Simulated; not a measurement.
# Cd_Mg (+1) in a 72-atom cell of MgF2 (P4_2/mnm), part 2 of 2

One charge state (+1) of a substitutional impurity in MgF2 (P4_2/mnm), run in a cell of 72 host atoms with 1 Mg taken out and 1 Cd put in.

Plane-wave PAW DFT, PBEsol; relaxation and single points of a defect supercell at fixed charge in a uniform background.

So far: The structure; Relaxing the atoms, PBEsol.

## (3) Single point on the relaxed structure

Level of this step: plane-wave PAW DFT, PBEsol; single point of a charged defect supercell on the structure relaxed with PBEsol; PAW set soft_1.

Defect states can disperse in a cell of this size, so the energy is taken again at a 2×2×2 shifted mesh, on the relaxed structure. This run also reports how far each state near the gap is spread, and the spin density at the nuclei.

The sampling is now a 2×2×2 shifted mesh.

qp1_M1.point/input.yaml reads:

```yaml
crystal:
  checkpoint: "../qp1_M1.relax_smeared.run"
  host: checkpoint
total_charge: 1
basis:
  ecutwfc: 420
  xc_grid: 2
hamiltonian:
  xc: pbesol
  pseudopotentials: { kind: paw, paw: { folder: soft_1 }, xc_functional: pbe }
kpoints:
  mp_grid: { grid: [2, 2, 2], shift: [0.5, 0.5, 0.5] }
magnetization:
  spin_polarized: true
  initial_magnetization: 1
  spin_locking: { lock_magnetization: hard }
scf:
  occupations: { method: fermi_dirac, width: 0.01 }
  max_iter: 80
output:
  forces: true
  eigenvalues: true
  charged_corrections:
    epsilon: [2.03, 2.03, 2.06]
    static_epsilon: [5.73, 5.73, 4.84]
    defect_position: [0.5, 0.5, 0.666667]
  eigenstates: { localisation: true }
  populations: true
  efg: {}
checkpoint:
  read: "../qp1_M1.relax_smeared.run"
  write: "../qp1_M1.point.run"
  compress: false
  write_wavefunctions: false
  write_every: 100000
```

Launch:

```
> dft run input.yaml --threads 4 --pin off --max-ram 7536MiB --backend cpu --events-out ev --progress --plain --runs-dir out
```

Numbers of over 12 decimals in the logs are rounded to 6 here.

What it wrote:

```text
[...]
crystal.checkpoint: the structure is that of <dir>, a `relax` run, at its step 5: its result, under pbesol at a charge of 1 e; 72 atoms read, 0 with a starting moment; crystal.structure_sha256 for this input is
Cd: output.efg is read without spin–orbit coupling, which moves field gradients at and beside such atoms by some per cent and up to a factor of two; PAW files take it under magnetization.noncollinear and magnetization.spin_orbit
[...]
Crystal: 72 atoms, lattice volume = 791.292 Å³
Basis set: ecut = 420 eV, 15483 PW (Γ), exchange–correlation on 128×128×128 points (8 copies of the dense FFT grid, shifted against one another)
Bands: 365, of which v1, the nominal top of the filled ones, is band 293 counted from 1 (292 counted from 0)
Symmetry: 1 space group operations
[...]
k-points: 4 of 8 (time reversal used)
[...]
Stability of the state it starts from, as read at its close in the collinear treatment: not read negative (Ritz values of 1 − χ₀K, real part plus size of imaginary part, from 1.0 to 1.1, by its mixing steps under no symmetry); [...]
Starting moments: Σ|m| = 1 μB on 72 of 72 sites; this step starts from the density that it was given
[...]
iter 1 solved again at ethr=4.09e-6 eV; its pass at ethr=3.10e-3 eV (dr2=2.39e-2 eV) is discarded
SCF iter   1: F=—  HF=-90700.716576 eV  |F-HF|=—  |Δ(HF+E_count)|=         —  Δρ=1.84e-3 (↑1.11e-5 ↓1.84e-3)  dr2=2.27e-2  dr2_m=6.17e-3  M=1.000 μB ∫|m|=1.082 μB  β_m=0.30  ethr=4.09e-6  ⟨swp⟩=5.0  Hψ=18972  notcnv=0
[...]
spin=Collinear: Kerker preconditioning applied to the charge; magnetization (m = ρ↑ − ρ↓) channel mixes plain (no charge-response kernel on spin).
SCF iter   2: F=—  HF=-90700.715626 eV  |F-HF|=—  |Δ(HF+E_count)|=   9.51e-4  Δρ=1.43e-3 (↑2.24e-4 ↓1.43e-3)  dr2=1.65e-2  dr2_m=3.52e-3  M=1.000 μB ∫|m|=1.081 μB  β_m=0.27  ethr=3.88e-6  ⟨swp⟩=2.2  Hψ=4280  notcnv=0
[...]
SCF iter  18: F=-90700.716382 eV  HF=-90700.716382 eV  |F-HF|=3.41e-9  |Δ(HF+E_count)|=   4.74e-9  Δρ=5.35e-7 (↑2.89e-7 ↓5.35e-7)  dr2=8.17e-9  dr2_m=4.25e-10  M=1.000 μB ∫|m|=1.080 μB  ethr=7.34e-12  ⟨swp⟩=2.0  Hψ=5294  notcnv=0
SCF 1 converged in 18 iterations: F = -90700.716382 eV  dr2 = 8.17e-9
[...]
SCF converged after 18 iterations
[...]
Magnetization: 1.0000 μB (293.0000 up, 292.0000 down)
Absolute magnetization: 1.0800 μB (∫|ρ↑−ρ↓|, with the PAW one-centre terms)
[...]
Per-site moments (μB) at R_I (Å): [(-0.000149503, 0.820725), (-7.983259795086122e-5, 0.814777), (0.011941, 0.824170), [... 69 left out ...]
Free energy (F): -90700.716382 eV
[...]
Internal energy: -90700.704314 eV  (E = F + TS)
E sigma→0 (E₀):  -90700.710348 eV
Entropy (-TS):   -0.012069 eV (-0.168 meV/atom)
Fermi energy:    2.362806 (↑ 5.754038, ↓ 2.362806) eV
[...]
--- Forces (eV/Å), atoms counted from 1 ---
  atom   1  Mg     0.00332816     0.00574100    -0.01178624
  atom   2  Mg    -0.00218471    -0.00491175    -0.00300265
  [... 12 atoms left out ...]
  atom  15  F      0.00974254     0.00971612    -0.00194244
  [... 12 atoms left out ...]
  atom  28  F     -0.01279342    -0.02771942     0.00783176
  [... 4 atoms left out ...]
  atom  33  F     -0.00118391     0.00114762     0.00529267
  atom  34  F      0.02339576     0.02030992    -0.00362440
  [... 13 atoms left out ...]
  atom  48  F     -0.02346522    -0.01774620     0.00341158
  [... 5 atoms left out ...]
  atom  54  F      0.01922835     0.02417525    -0.00723032
  [... 1 atom left out ...]
  atom  56  Mg    -0.00922851    -0.00622639    -0.00624445
  [... 5 atoms left out ...]
  atom  62  Mg     0.00951285     0.00372512     0.00815691
  [... 5 atoms left out ...]
  atom  68  Cd    -0.00460954    -0.00067704    -0.00481566
  [... 2 atoms left out ...]
  atom  71  F     -0.01004152    -0.00730914    -0.00011710
  [... 1 atom left out ...]
  max |Σ_I F_I| component: 2.29e-6 eV/Å
--- PAW observables at the nuclei: V_zz in 10²¹ V/m², potentials from the cell's mean, atoms counted from 1 ---
  [... 28 lines on atoms farther from the defect left out ...]
  atom  15  F  V_zz =    +8.475237   η = 0.8172   by run symmetry: allowed
            electrostatic potential = -735.200135 V   contact ρ = 3115.773400 e/Å³   contact ρ_s (e/Å³): all electrons +0.058239, valence +0.175692
  [... 24 lines on atoms farther from the defect left out ...]
  atom  28  F  V_zz =    -7.431916   η = 0.8323   by run symmetry: allowed
[...]
atom  33  F  V_zz =    -4.391743   η = 0.3623   by run symmetry: allowed
[...]
atom  34  F  V_zz =    -7.492629   η = 0.8465   by run symmetry: allowed
[...]
atom  48  F  V_zz =    -7.497003   η = 0.8458   by run symmetry: allowed
[...]
atom  54  F  V_zz =    -7.434865   η = 0.8318   by run symmetry: allowed
[...]
atom  56  Mg V_zz =    -0.227543   η = 0.2296   by run symmetry: allowed
[...]
atom  62  Mg V_zz =    -0.226527   η = 0.2410   by run symmetry: allowed
[...]
atom  68  Cd V_zz =    +4.117522   η = 0.3180   by run symmetry: allowed
[...]
atom  71  F  V_zz =    +8.473010   η = 0.8175   by run symmetry: allowed
[...]
F Makov-Payne    = n/a  (the rows are of the electrons' constant alone; dft place-levels tells what screens the charge)
[...]
--- Band table (eV; the first three rows and the last of 8) ---
[...]
[... further k-points left out ...]
--- Löwdin populations: 72 sites ---
  site symbol       q [e]    m [muB]
     0     Mg      8.3419    -0.0003
     1     Mg      8.3412    -0.0003
  [... 12 atoms left out ...]
    14      F      7.7020     0.0647
  [... 12 atoms left out ...]
    27      F      7.7069     0.0594
  [... 4 atoms left out ...]
    32      F      7.7713     0.0049
    33      F      7.7054     0.0612
  [... 13 atoms left out ...]
    47      F      7.7054     0.0612
  [... 5 atoms left out ...]
    53      F      7.7068     0.0594
  [... 1 atom left out ...]
    55     Mg      8.3433    -0.0006
  [... 5 atoms left out ...]
    61     Mg      8.3433    -0.0006
  [... 5 atoms left out ...]
    67     Cd     18.3414     0.0959
  [... 2 atoms left out ...]
    70      F      7.7021     0.0646
  [... 1 atom left out ...]
  spilling = 0.004164 (of n_electrons = 585.000000)
```

Elapsed: 4.6 min, on 4 threads of Arm Neoverse V1, shared host; peak memory 5.5 GiB.

The column dr2 measures how far the density is from self-consistency, as an energy; F and HF (Harris–Foulkes) agree once it is small.

Under PBEsol at a 2×2×2 shifted mesh the largest force component on this structure is 0.03 eV/Å.

States next to the filling edge at the first k-point, on the run's own zero (eigenstates.tsv). The participation number counts the atoms that a state is spread over, of 72; bands count from 0.

```tsv
spin	band	energy (eV)	occupation	participation	largest share on	share
down	286	2.080	1.00	30.0	F35	0.05
down	287	2.135	1.00	37.2	F10	0.04
down	288	2.138	1.00	23.6	F3	0.10
down	289	2.150	1.00	27.7	F39	0.06
down	290	2.297	1.00	23.2	Cd68	0.09
down	291	2.359	0.60	9.0	Cd68	0.20
down	292	2.388	0.08	27.4	Cd68	0.07
down	293	9.236	0.00	11.5	Cd68	0.24
down	294	10.435	0.00	50.9	Cd68	0.08
down	295	11.156	0.00	54.9	F51	0.03
down	296	11.245	0.00	57.8	F65	0.03
up	287	2.092	1.00	42.0	F24	0.05
up	288	2.098	1.00	33.3	F39	0.05
up	289	2.100	1.00	26.2	F3	0.08
up	290	2.190	1.00	17.7	Cd68	0.11
up	291	2.202	1.00	11.8	Cd68	0.17
up	292	2.318	1.00	44.5	F27	0.03
up	293	9.196	0.00	10.9	Cd68	0.25
up	294	10.417	0.00	52.1	Cd68	0.08
up	295	11.148	0.00	54.9	F51	0.03
up	296	11.238	0.00	57.7	F65	0.03
up	297	11.775	0.00	47.3	F11	0.05
```

Valence electrons by atom (Löwdin), nearest atoms first, with the excess over far atoms of the same element, which can also hold differences between inequivalent host sites (the log counts sites from 0):

```tsv
atom	distance from the centre (Å)	electrons	excess
Cd68	0.01	18.341	-
F71	2.11	7.702	-0.061
F15	2.12	7.702	-0.061
F34	2.15	7.705	-0.058
F54	2.16	7.707	-0.057
F28	2.17	7.707	-0.057
F48	2.17	7.705	-0.058
Mg56	3.11	8.343	0.002
```

The largest moments in the atoms' spheres: Cd68 0.11, F15 0.06, F71 0.06, F48 0.06, F34 0.06, F54 0.06 μB.

Contact couplings A = (2/3) μ0 ge μB gN μN ρs / (2S h), for each element's most abundant magnetic isotope:

```tsv
atom	isotope	distance from the centre (Å)	contact spin density (e/Å³)	A (MHz)
Cd68	111Cd	0.01	-1.11	156.4
F71	19F	2.11	0.0582	36.3
F15	19F	2.12	0.0582	36.3
F34	19F	2.15	0.0281	17.5
F48	19F	2.17	0.0280	17.5
F28	19F	2.17	0.0266	16.6
F54	19F	2.16	0.0265	16.5
F17	19F	4.60	0.00988	6.2
F69	19F	4.59	0.00986	6.2
F23	19F	4.68	0.00642	4.0
```

From the caveats of place-levels on the PBEsol run of this state at a 2×2×2 shifted mesh, each cut to its opening words:

- charge +1 (1 μB): it parts from the run at its places by a charge that spreads by about 2.7 Å along one vector (1.6 Å or more is wide), by its potential at epsilon [2.03, 2.03, [...]
- charge +1 (1 μB): a band-filling correction moves a carrier to the host's band edge, which changes its energy by -0.284 eV
- charge +1 (1 μB): its alignment with the host at atomic sites is doubtful: the mean over the far sites moves by +0.0651 eV from their farther parts to their nearer, more than [...]

## (4) What came out

```yaml
charge: +1
total_moment: 1.00 μB, locked in the input
energy_gained_in_the_first_finished_relaxation_of_this_state_as_set_up: 1.62 eV, from the randomly displaced start
largest_displacement_from_the_ideal_sites: 0.17 Å
neighbours_of_cd68: F 2.11, F 2.11, F 2.16, F 2.16, F 2.16, F 2.16 Å
move_of_cd68_off_its_site: 0.00 Å
states_at_the_filling_edge: filled in part
largest_moment_in_an_atom_s_sphere: 0.11 μB on Cd68
```

At charge +1 the cell relaxes by 1.62 eV from its start (a figure that depends in part on that start) in its first finished relaxation; after the last one (PBEsol) atoms stand up to 0.17 Å from the ideal sites. place-levels (PBEsol) holds charge +1 at 1 μB, and puts (+1/0) at 0.00 eV (with band filling) above the valence top, with a gap of 6.89 eV. The energy fell by 1.624 eV from the randomly displaced start; against the sites as typed, F54 ends farthest off, by 0.17 Å, once the mean shift is taken out. Against a neutral run at the same places, place-levels reads the difference in charge as wide (2.73 Å where it is widest against the cell, wide from 1.59 Å); the carrier so read can be that of either run. Under PBEsol at a 2×2×2 shifted mesh, some levels at the filling edge are filled in part, under a smearing of 0.01 eV. Under PBEsol at a 2×2×2 shifted mesh, the place-levels run that reads this state adds a band-filling term of -0.28 eV, which it does where it finds carriers beyond a band edge of the host. Under PBEsol the spin or a carrier reads as spread out; as far as it is, those hyperfine couplings shrink as the cell grows and aren't those of a centre alone. Fixed occupations did not converge here, and a width of 0.01 eV did. Limits: PBEsol makes the gap too small and tends to spread out bound carriers; spin–orbit coupling, which can matter with heavy atoms, is left out.

[Logs are printed without paths, hosts, clocks, repeated set-up lines and the standing remarks that a program may print on its own settings, such as how far it seeks lower states.]

[Hosts, paths, dates, database ids (printed as entryN), source tags and the programs' standing remarks are cut or masked in the printed files.]

[A defect's name tells the site on which it was built; relaxed atoms can leave that site.]

[For some hosts the program warned that the k-mesh of the response run may be too coarse for force constants and the static dielectric constant; such warnings are not shown here.]
